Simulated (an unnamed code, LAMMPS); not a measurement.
**Amorphous P2O5 (63 atoms): a short ab initio trajectory**

Wanted: a short trajectory of amorphous P2O5 (63 atoms) with its pair distributions.

Main program and level: unnamed code; Kohn-Sham DFT, PBE, PAW (set soft_2), plane waves.

### 1. Set-up

The cell holds 63 atoms: 18 P and 45 O. Cell: a = 9.427 Å, b = 9.427 Å, c = 9.427 Å, α = 90.0°, β = 90.0°, γ = 90.0°. 63 atoms (18 P, 45 O) placed at random at 2.37 g/cm³, melted at 5000 K for 10 ps at fixed volume with the Morse and Coulomb pair potential with partial charges (Pedone, Malavasi, Menziani, Cormack and Segre, J. Phys. Chem. B 110, 11780 (2006)). Quenched from 5000 K to 300 K at 10 K/ps and fixed volume, held 10 ps at zero pressure.

What the set-up can't give: The quench rate of 10 K/ps is orders of magnitude faster than experiment, which tends to freeze in extra defects. The starting topology of bonds comes from the classical model. The Brillouin zone is sampled at Γ only, in a cell whose shortest periodic width is 9 Å.

### 2. How the cell was made

A classical potential makes the cell.

This step: classical MD, Morse and Coulomb pair potential with partial charges (Pedone, Malavasi, Menziani, Cormack and Segre, J. Phys. Chem. B 110, 11780 (2006)) (LAMMPS 22 Jul 2025 - Update 4).

in.lmp

```
# melt-quench of P18O45
units metal
atom_style charge
boundary p p p
region box block 0 9.6427 0 9.6427 0 9.6427
create_box 2 box
mass 1 30.9738   # P
mass 2 15.9990   # O
create_atoms 1 random 18 73643 NULL overlap 1.5 maxtry 2000
create_atoms 2 random 45 73650 NULL overlap 1.5 maxtry 2000
pair_style hybrid/overlay pedone 5.5 coul/long 8.0
pair_coeff * * coul/long
pair_coeff 1 2 pedone 0.831326 2.585833 1.800790 1   # P-O
pair_coeff 2 2 pedone 0.042395 1.379316 3.618701 22   # O-O
set type 1 charge 3
set type 2 charge -1.2
kspace_style pppm 1.0e-4
neigh_modify delay 0 every 1 check yes
thermo_style custom step time temp pe press density
thermo_modify norm yes
timestep 0.002
thermo 100
min_style cg
minimize 1e-4 1e-4 200 2000
reset_timestep 0
velocity all create 5000 73644 mom yes dist gaussian
fix lim all nve/limit 0.05
fix lan all langevin 5000 5000 0.2 73645 zero yes
thermo 500
run 1000 post no
unfix lim
unfix lan
thermo 833
fix md all nvt temp 5000 5000 0.2
run 5000 post no
unfix md
thermo 23500
fix md all nvt temp 5000 300 0.2
run 235000 post no
unfix md
thermo 1666
fix md all npt temp 300 300 0.2 iso 0 0 2
run 5000 post no
unfix md
write_dump all custom glass.dump id type xs ys zs modify sort id
```

Launch:

```sh
$ lmp -in in.lmp -log none -nocite
```

Numbers of over 12 decimals in the logs are rounded to 6 here.

Log:

```text
LAMMPS (22 Jul 2025 - Update 4)
Created orthogonal box = (0 0 0) to (9.6427 9.6427 9.6427)
Created 18 atoms
Created 45 atoms
PPPM initialization ...
  G vector (1/distance) = 0.39348559
  grid = 12 12 12
  estimated relative force accuracy = 4.7426757e-05
   Step          Time           Temp          PotEng         Press         Density
         0   0              0             -0.99619785     521872.31      2.3659652
        95   0.19           0             -22.512317      7844.1626      2.3659652
Minimization stats:
  Stopping criterion = energy tolerance
  Energy initial, next-to-last, final =
    -0.996197853253945  -22.5104788732692  -22.5123171191086
  Force two-norm initial, final = 325.84931 3.9568026
  Iterations, force evaluations = 95 138
   Step          Time           Temp          PotEng         Press         Density
[... 7 lines left out ...]
      2499   4.998          4556.9528     -22.016778     -10419.895      2.3659652
      3332   6.664          4798.4604     -22.001645     -12862.827      2.3659652
      4165   8.33           5152.8949     -21.886746      81201.283      2.3659652
      4998   9.996          4850.9665     -22.054833      34841.456      2.3659652
      5831   11.662         3971.2978     -21.89194       9577.5829      2.3659652
[... 1 line left out ...]
   Step          Time           Temp          PotEng         Press         Density
[... 12 lines left out ...]
   Step          Time           Temp          PotEng         Press         Density
[... 1 line left out ...]
    241570   483.14         294.02952     -22.776903     -5043.0394      2.5535583
    243236   486.472        244.46678     -22.778677     -10262.035      2.4803892
    244902   489.804        280.46499     -22.768963     -639.89916      2.5292975
    246000   492            327.23253     -22.776713     -852.24854      2.5322207
```

### 3. Dynamics started at 300 K

A Nosé–Hoover thermostat steers the temperature while disturbing the dynamics little. The time step is 1.0 fs.

input.yaml

```yaml
crystal:
  lattice:
    - [9.42687, 0.0, 0.0]
    - [0.0, 9.42687, 0.0]
    - [0.0, 0.0, 9.42687]
  atoms:
    - { symbol: P, position: [0.96857, 0.31099, 0.70962] }
    - { symbol: P, position: [0.33106, 0.65001, 0.55021] }
    - { symbol: P, position: [0.74836, 0.73707, 0.03544] }
    - { symbol: P, position: [0.69238, 0.03597, 0.31071] }
    - { symbol: P, position: [0.16182, 0.2559, 0.30588] }
    - { symbol: P, position: [0.57734, 0.84637, 0.54142] }
    - { symbol: P, position: [0.39125, 0.40507, 0.14882] }
    - { symbol: P, position: [0.7485, 0.44093, 0.88808] }
    - { symbol: P, position: [0.50716, 0.40163, 0.66308] }
    - { symbol: P, position: [0.40573, 0.1229, 0.98807] }
    - { symbol: P, position: [0.93828, 0.49033, 0.35061] }
    - { symbol: P, position: [0.05362, 0.84476, 0.07883] }
    - { symbol: P, position: [0.00548, 0.96849, 0.38093] }
    - { symbol: P, position: [0.65011, 0.97727, 0.83606] }
    - { symbol: P, position: [0.28178, 0.64481, 0.9625] }
    - { symbol: P, position: [0.01448, 0.714, 0.58637] }
    - { symbol: P, position: [0.12727, 0.05714, 0.83761] }
    - { symbol: P, position: [0.63978, 0.35419, 0.36476] }
    - { symbol: O, position: [0.05089, 0.89177, 0.23671] }
    - { symbol: O, position: [0.26608, 0.10604, 0.90736] }
    - { symbol: O, position: [0.17703, 0.7377, 0.04772] }
    - { symbol: O, position: [0.37536, 0.54337, 0.06201] }
    - { symbol: O, position: [0.53265, 0.06797, 0.90137] }
    - { symbol: O, position: [0.65799, 0.19963, 0.33854] }
    - { symbol: O, position: [0.59837, 0.93097, 0.68368] }
    - { symbol: O, position: [0.36761, 0.74217, 0.87048] }
    - { symbol: O, position: [0.42627, 0.77927, 0.54096] }
    - { symbol: O, position: [0.10683, 0.17436, 0.18221] }
    - { symbol: O, position: [0.90692, 0.79238, 0.04794] }
    - { symbol: O, position: [0.78805, 0.05278, 0.82224] }
    - { symbol: O, position: [0.41654, 0.53848, 0.64474] }
    - { symbol: O, position: [0.99603, 0.84863, 0.4952] }
    - { symbol: O, position: [0.84231, 0.00562, 0.36728] }
    - { symbol: O, position: [0.52137, 0.39803, 0.25332] }
    - { symbol: O, position: [0.08294, 0.39718, 0.63782] }
    - { symbol: O, position: [0.67976, 0.84172, 0.92475] }
    - { symbol: O, position: [0.042, 0.17661, 0.7793] }
    - { symbol: O, position: [0.69638, 0.00518, 0.15577] }
    - { symbol: O, position: [0.74382, 0.59155, 0.95016] }
    - { symbol: O, position: [0.38544, 0.02934, 0.11098] }
    - { symbol: O, position: [0.67916, 0.72622, 0.53208] }
    - { symbol: O, position: [0.43204, 0.27511, 0.71486] }
    - { symbol: O, position: [0.07467, 0.96134, 0.96594] }
    - { symbol: O, position: [0.57627, 0.38462, 0.51179] }
    - { symbol: O, position: [0.93702, 0.72262, 0.72342] }
    - { symbol: O, position: [0.63212, 0.43949, 0.76703] }
    - { symbol: O, position: [0.78511, 0.43287, 0.34711] }
    - { symbol: O, position: [0.0805, 0.1018, 0.42032] }
    - { symbol: O, position: [0.17673, 0.68789, 0.58776] }
    - { symbol: O, position: [0.19172, 0.54509, 0.87589] }
    - { symbol: O, position: [0.85061, 0.27802, 0.60178] }
    - { symbol: O, position: [0.96231, 0.57107, 0.21834] }
    - { symbol: O, position: [0.59977, 0.94735, 0.41626] }
    - { symbol: O, position: [0.41493, 0.28193, 0.03916] }
    - { symbol: O, position: [0.03273, 0.36157, 0.3531] }
    - { symbol: O, position: [0.96368, 0.59798, 0.47276] }
    - { symbol: O, position: [0.89072, 0.40026, 0.82524] }
    - { symbol: O, position: [0.70613, 0.34463, 0.00276] }
    - { symbol: O, position: [0.24813, 0.37454, 0.20946] }
    - { symbol: O, position: [0.16771, 0.95471, 0.72243] }
    - { symbol: O, position: [0.29472, 0.22805, 0.38514] }
    - { symbol: O, position: [0.67319, 0.72301, 0.17232] }
    - { symbol: O, position: [0.33279, 0.58639, 0.40091] }
kpoints:
  mp_grid: { grid: [1, 1, 1] }
hamiltonian:
  xc: pbe
scf:
  occupations: { method: fixed }
output:
  forces: true
md:
  timestep: 1.0
  n_steps: 200
  ensemble: nvt_nose_hoover
  temperature: 300
  initial_velocities: maxwell_boltzmann
  seed: 432
```

Launch:

```sh
$ dft run input.yaml --threads 4 --pin off --max-ram 8192MiB --backend cpu --events-out ev --progress --plain --runs-dir out
```

Log:

```text
Warning: md: disabling space-group detection — thermal motion breaks the input geometry's symmetry, so no spatial operation reduces the k-mesh or symmetrises the density; time reversal is kept, so that k and −k are solved as one point where they differ and the mesh holds both, and exact exchange and, on two spinor components, a DFT+U term hold to it where the run has them: [...]
Engine: dft, aarch64-unknown-linux-gnu
Pseudopotentials: kind: paw
Pseudopotential: P, paw, valence charge 5, recommended cutoff 420 eV (normal), P.paw
Pseudopotential: O, paw, valence charge 6, recommended cutoff 420 eV (normal), O.paw
[... 5 lines on functional and potentials left out ...]
Crystal: 63 atoms, lattice volume = 837.727 Å³
Basis set: ecut = 420 eV, 16375 PW (Γ), exchange–correlation on 128×128×128 points (8 copies of the dense FFT grid, shifted against one another)
Bands: 243, of which v1, the nominal top of the filled ones, is band 180 counted from 1 (179 counted from 0)
Symmetry: 1 space group operations
k-points: 1
[... 5 lines on functional and potentials left out ...]
Initial density: superposition of atomic densities (neutral atoms: chi_scale 0, normalization atom), corrected by the library's trained network
Initial wavefunctions: pseudopotential atomic-orbital guess
Functional: x = pbe(κ = 0.804, μ = 0.219515), c = pbe(β = 0.066725)
SCF iter   1: F=—  HF=-39130.838292 eV  |F-HF|=—  |Δ(HF+E_count)|=         —  Δρ=9.25e-3  dr2=1.02e0  ethr=1.77e-3  ⟨swp⟩=7.0  Hψ=931  notcnv=0  defer=61
preconditioner: auto → Resta (q_TF=auto, 2.370 Å⁻¹)  ε∞=3.1  [insulator: Δε(μ)=2.140 eV  Ē_g=16.738 eV  n_scr=178 (ndim 8)  ℏωp=24.3 eV  f_vac=0.186  ε∞_Penn≈3.1]
SCF iter   2: F=—  HF=-39130.582381 eV  |F-HF|=—  |Δ(HF+E_count)|=   2.56e-1  Δρ=5.15e-3  dr2=2.09e-1  ethr=2.84e-4  ⟨swp⟩=3.0  Hψ=402  notcnv=0  defer=61
SCF iter   3: F=—  HF=-39130.529986 eV  |F-HF|=—  |Δ(HF+E_count)|=   5.24e-2  Δρ=2.04e-3  dr2=7.21e-2  ethr=5.81e-5  ⟨swp⟩=3.0  Hψ=384  notcnv=0  defer=50
automatic band count: iteration 3 solves 232 bands in place of 243: the levels show a gap, and the empty bands left out lie too high to hold charge; the band table lists the bands solved (type scf.n_extra_bands for more)
SCF iter   4: F=—  HF=-39130.504615 eV  |F-HF|=—  |Δ(HF+E_count)|=   2.54e-2  Δρ=9.26e-4  dr2=6.86e-3  ethr=2.00e-5  ⟨swp⟩=4.0  Hψ=364  notcnv=0  defer=50
SCF iter   5: F=—  HF=-39130.503730 eV  |F-HF|=—  |Δ(HF+E_count)|=   8.85e-4  Δρ=4.33e-4  dr2=1.35e-3  ethr=1.91e-6  ⟨swp⟩=3.0  Hψ=396  notcnv=0  defer=50
SCF iter   6: F=—  HF=-39130.503599 eV  |F-HF|=—  |Δ(HF+E_count)|=   1.31e-4  Δρ=1.52e-4  dr2=1.55e-4  ethr=3.76e-7  ⟨swp⟩=3.0  Hψ=398  notcnv=0  defer=50
SCF iter   7: F=—  HF=-39130.503593 eV  |F-HF|=—  |Δ(HF+E_count)|=   6.17e-6  Δρ=6.51e-5  dr2=2.88e-5  ethr=4.32e-8  ⟨swp⟩=3.0  Hψ=347  notcnv=0  defer=50
SCF iter   8: F=—  HF=-39130.505442 eV  |F-HF|=—  |Δ(HF+E_count)|=   1.85e-3  Δρ=1.87e-5  dr2=2.86e-6  ethr=8.00e-9  ⟨swp⟩=3.0  Hψ=391  notcnv=0  defer=50
SCF iter   9: F=—  HF=-39130.505444 eV  |F-HF|=—  |Δ(HF+E_count)|=   1.75e-6  Δρ=8.23e-6  dr2=5.13e-7  ethr=7.96e-10  ⟨swp⟩=3.0  Hψ=389  notcnv=0  defer=50
SCF iter  10: F=—  HF=-39130.505444 eV  |F-HF|=—  |Δ(HF+E_count)|=   1.20e-7  Δρ=4.36e-6  dr2=1.34e-7  ethr=1.43e-10  ⟨swp⟩=3.0  Hψ=345  notcnv=0  defer=49
SCF iter  11: F=-39130.505444 eV  HF=-39130.505444 eV  |F-HF|=8.21e-9  |Δ(HF+E_count)|=   1.75e-8  Δρ=1.04e-6  dr2=9.92e-9  ethr=1.75e-11  ⟨swp⟩=6.0  Hψ=854  notcnv=0
SCF 1 converged in 11 iterations: F = -39130.505444 eV  dr2 = 9.92e-9
  greatest PAW one-centre occupation: 0.879 electrons in one spin orbital (limit 2), on the O atom at site 37 (counted from 0), in its partial waves of l = 0
md step     0: t =     0.00 fs  T =   300.0 K  F+E_penalty+E_count = -39130.50544412 eV  E_kin = 2.404236 eV  conserved = -39128.10120814 eV  (11 SCF iters)
[... from here on, the SCF cycles and remarks between the steps are left out ...]
md step     1: t =     1.00 fs  T =   330.7 K  F+E_penalty+E_count = -39130.75379830 eV  E_kin = 2.650506 eV  conserved = -39128.10328539 eV  (9 SCF iters)
md step     2: t =     2.00 fs  T =   386.5 K  F+E_penalty+E_count = -39131.20465939 eV  E_kin = 3.097680 eV  conserved = -39128.10689817 eV  (9 SCF iters)
md step     3: t =     3.00 fs  T =   460.4 K  F+E_penalty+E_count = -39131.80132624 eV  E_kin = 3.689542 eV  conserved = -39128.11141052 eV  (9 SCF iters)
md step     4: t =     4.00 fs  T =   543.5 K  F+E_penalty+E_count = -39132.47306656 eV  E_kin = 4.355887 eV  conserved = -39128.11602214 eV  (9 SCF iters)
md step     5: t =     5.00 fs  T =   627.0 K  F+E_penalty+E_count = -39133.14780072 eV  E_kin = 5.025040 eV  conserved = -39128.11992377 eV  (5 SCF iters)
md step     6: t =     6.00 fs  T =   703.3 K  F+E_penalty+E_count = -39133.76485546 eV  E_kin = 5.636475 eV  conserved = -39128.12247457 eV  (4 SCF iters)
md step     7: t =     7.00 fs  T =   767.5 K  F+E_penalty+E_count = -39134.28502110 eV  E_kin = 6.150802 eV  conserved = -39128.12334089 eV  (4 SCF iters)
md step     8: t =     8.00 fs  T =   817.9 K  F+E_penalty+E_count = -39134.69577503 eV  E_kin = 6.555025 eV  conserved = -39128.12253866 eV  (4 SCF iters)
md step     9: t =     9.00 fs  T =   856.3 K  F+E_penalty+E_count = -39135.01080941 eV  E_kin = 6.862124 eV  conserved = -39128.12041782 eV  (4 SCF iters)
md step    10: t =    10.00 fs  T =   886.6 K  F+E_penalty+E_count = -39135.26403768 eV  E_kin = 7.105061 eV  conserved = -39128.11764994 eV  (9 SCF iters)
md step    11: t =    11.00 fs  T =   914.1 K  F+E_penalty+E_count = -39135.49863457 eV  E_kin = 7.325815 eV  conserved = -39128.11517180 eV  (4 SCF iters)
md step    12: t =    12.00 fs  T =   943.4 K  F+E_penalty+E_count = -39135.75218458 eV  E_kin = 7.560646 eV  conserved = -39128.11399665 eV  (4 SCF iters)
md step    13: t =    13.00 fs  T =   976.4 K  F+E_penalty+E_count = -39136.04122679 eV  E_kin = 7.825027 eV  conserved = -39128.11478732 eV  (4 SCF iters)
md step    14: t =    14.00 fs  T =  1011.3 K  F+E_penalty+E_count = -39136.35146209 eV  E_kin = 8.104307 eV  conserved = -39128.11743628 eV  (5 SCF iters)
md step    15: t =    15.00 fs  T =  1042.6 K  F+E_penalty+E_count = -39136.63972971 eV  E_kin = 8.355860 eV  conserved = -39128.12102269 eV  (4 SCF iters)
md step    16: t =    16.00 fs  T =  1063.5 K  F+E_penalty+E_count = -39136.84821964 eV  E_kin = 8.523028 eV  conserved = -39128.12425223 eV  (4 SCF iters)
md step    17: t =    17.00 fs  T =  1067.4 K  F+E_penalty+E_count = -39136.92421896 eV  E_kin = 8.554410 eV  conserved = -39128.12609076 eV  (4 SCF iters)
md step    18: t =    18.00 fs  T =  1050.6 K  F+E_penalty+E_count = -39136.83623279 eV  E_kin = 8.419698 eV  conserved = -39128.12612243 eV  (4 SCF iters)
md step    19: t =    19.00 fs  T =  1012.8 K  F+E_penalty+E_count = -39136.58093655 eV  E_kin = 8.116620 eV  conserved = -39128.12451598 eV  (4 SCF iters)
md step    20: t =    20.00 fs  T =   956.9 K  F+E_penalty+E_count = -39136.18106817 eV  E_kin = 7.668904 eV  conserved = -39128.12178497 eV  (9 SCF iters)
md step    21: t =    21.00 fs  T =   888.3 K  F+E_penalty+E_count = -39135.67778354 eV  E_kin = 7.118646 eV  conserved = -39128.11853727 eV  (4 SCF iters)
md step    22: t =    22.00 fs  T =   813.2 K  F+E_penalty+E_count = -39135.12129863 eV  E_kin = 6.516896 eV  conserved = -39128.11529865 eV  (4 SCF iters)
md step    23: t =    23.00 fs  T =   738.1 K  F+E_penalty+E_count = -39134.56231103 eV  E_kin = 5.914932 eV  conserved = -39128.11247517 eV  (4 SCF iters)
[...]
md step   193: t =   193.00 fs  T =   432.5 K  F+E_penalty+E_count = -39137.71745254 eV  E_kin = 3.465913 eV  conserved = -39128.13064281 eV  (4 SCF iters)
md step   194: t =   194.00 fs  T =   425.0 K  F+E_penalty+E_count = -39137.67913809 eV  E_kin = 3.405974 eV  conserved = -39128.13031463 eV  (4 SCF iters)
md step   195: t =   195.00 fs  T =   413.3 K  F+E_penalty+E_count = -39137.60607130 eV  E_kin = 3.312316 eV  conserved = -39128.12946410 eV  (4 SCF iters)
md step   196: t =   196.00 fs  T =   399.1 K  F+E_penalty+E_count = -39137.51196671 eV  E_kin = 3.198632 eV  conserved = -39128.12830718 eV  (4 SCF iters)
md step   197: t =   197.00 fs  T =   384.7 K  F+E_penalty+E_count = -39137.41547295 eV  E_kin = 3.083422 eV  conserved = -39128.12708468 eV  (4 SCF iters)
md step   198: t =   198.00 fs  T =   372.6 K  F+E_penalty+E_count = -39137.33632098 eV  E_kin = 2.986163 eV  conserved = -39128.12601925 eV  (4 SCF iters)
md step   199: t =   199.00 fs  T =   364.8 K  F+E_penalty+E_count = -39137.29176328 eV  E_kin = 2.923782 eV  conserved = -39128.12528570 eV  (4 SCF iters)
md step   200: t =   200.00 fs  T =   362.8 K  F+E_penalty+E_count = -39137.29375051 eV  E_kin = 2.907864 eV  conserved = -39128.12500037 eV  (9 SCF iters)
SCF converged after 9 iterations
Free energy (F): -39137.293751 eV
Harris-Foulkes:  -39137.293751 eV  (|F-HF|=3.02e-9)
Internal energy: -39137.293751 eV  (E = F + TS)
E sigma→0 (E₀):  -39137.293751 eV
Fermi energy:    3.241450 eV
--- Per-component energies (eV) ---
  E_band       = -2071.129059
  E_kinetic    = 9352.378390
  E_local      = -24828.685779  (includes V_loc(G=0)·N_el)
  E_nonlocal   = 2708.516529
  E_hartree    = 8908.476034
  E_xc         = -4447.303632
  E_vxc        = -5356.291233  (∫ρ·V_xc dr)
  E_paw        = -17376.439140  (= ΣΔE_a)
  E_vpaw       = -1764.109847  (= ΣTr[D̂ρ^β])
  E_aug_tail   = 0.111936  (compensation charges beyond the density's cutoff)
  E_ewald      = -13454.348087
  E_smearing   = -0.000000  (= −TS)
  E_closure    = -0.000000  (closes the sum)
  Σ components = -39137.293751   (vs F -39137.293751, Δ=0.00e0)
--- Forces (eV/Å), atoms counted from 1 ---
  atom   1  P      0.53939998    -1.05091374     2.38749766
  atom   2  P      0.18894648     0.35101362    -0.83633885
  atom   3  P     -0.81355524    -1.05605892     1.49631333
  atom   4  P     -2.29726783     0.78747171    -2.63153733
  atom   5  P     -0.60451866     0.12913798    -0.62715972
  atom   6  P      1.55828237    -0.77550624     0.88214762
  atom   7  P     -0.89810412     0.08729054    -1.72738884
  atom   8  P     -0.27688042    -0.00092205    -0.86583017
  atom   9  P     -0.05453639    -0.83922236     1.79861347
  atom  10  P      1.72480316    -0.31555001    -0.88875582
  atom  11  P      1.86860223     0.19507974    -0.85399403
  atom  12  P      0.36548154    -4.31067696    -0.10677636
  atom  13  P      4.43809154     1.68824639     1.03906783
  atom  14  P      0.38030670     1.54277515     1.46067518
[...]
atom  62  O      0.60475682     0.13104062    -1.57255230
  atom  63  O     -0.22784492    -0.25767150     2.05028308
  max |Σ_I F_I| component: 3.34e-5 eV/Å
--- MD trajectory: 200 steps, t = 0.0 → 200.0 fs ---
  final state: T = 362.8 K   F+E_penalty+E_count = -39137.29375051 eV   E_kin = 2.907864 eV
  conserved energy: peak-to-peak 2.995e-2 eV (4.755e-4 eV/atom) over 200.0 fs
```

Wall time 8.3 min (4 threads of Arm Neoverse V2, shared host); peak memory 0.85 GiB.

The program notes that it switched symmetry off.

The trajectory, sampled:

```
time (fs)  T (K)  potential (meV/atom)  conserved (meV/atom)
      0.0    300                   0.0                  0.00
     13.0    976                 -87.9                 -0.22
     27.0    527                 -39.9                 -0.12
     40.0    648                 -61.5                 -0.23
     53.0    830                 -92.6                 -0.30
     67.0    661                 -79.4                 -0.31
     80.0    735                 -96.6                 -0.36
     93.0    606                 -88.0                 -0.31
    107.0    661                -103.7                 -0.39
    120.0    557                 -97.8                 -0.35
    133.0    584                -109.0                 -0.41
    147.0    469                -100.9                 -0.36
    160.0    522                -114.1                 -0.42
    173.0    383                -101.1                 -0.38
    187.0    423                -111.0                 -0.39
    200.0    363                -107.8                 -0.38
```

Mean square displacement from the first frame to the last: P 0.15 Å², O 0.32 Å².

(Part 1 of 2 ends here.)

[Logs are printed without paths, hosts, clocks, repeated set-up lines and the standing remarks that a program may print on its own settings, such as how far it seeks lower states.]

[Hosts, paths, dates, database ids (printed as entryN), source tags and the programs' standing remarks are cut or masked in the printed files.]
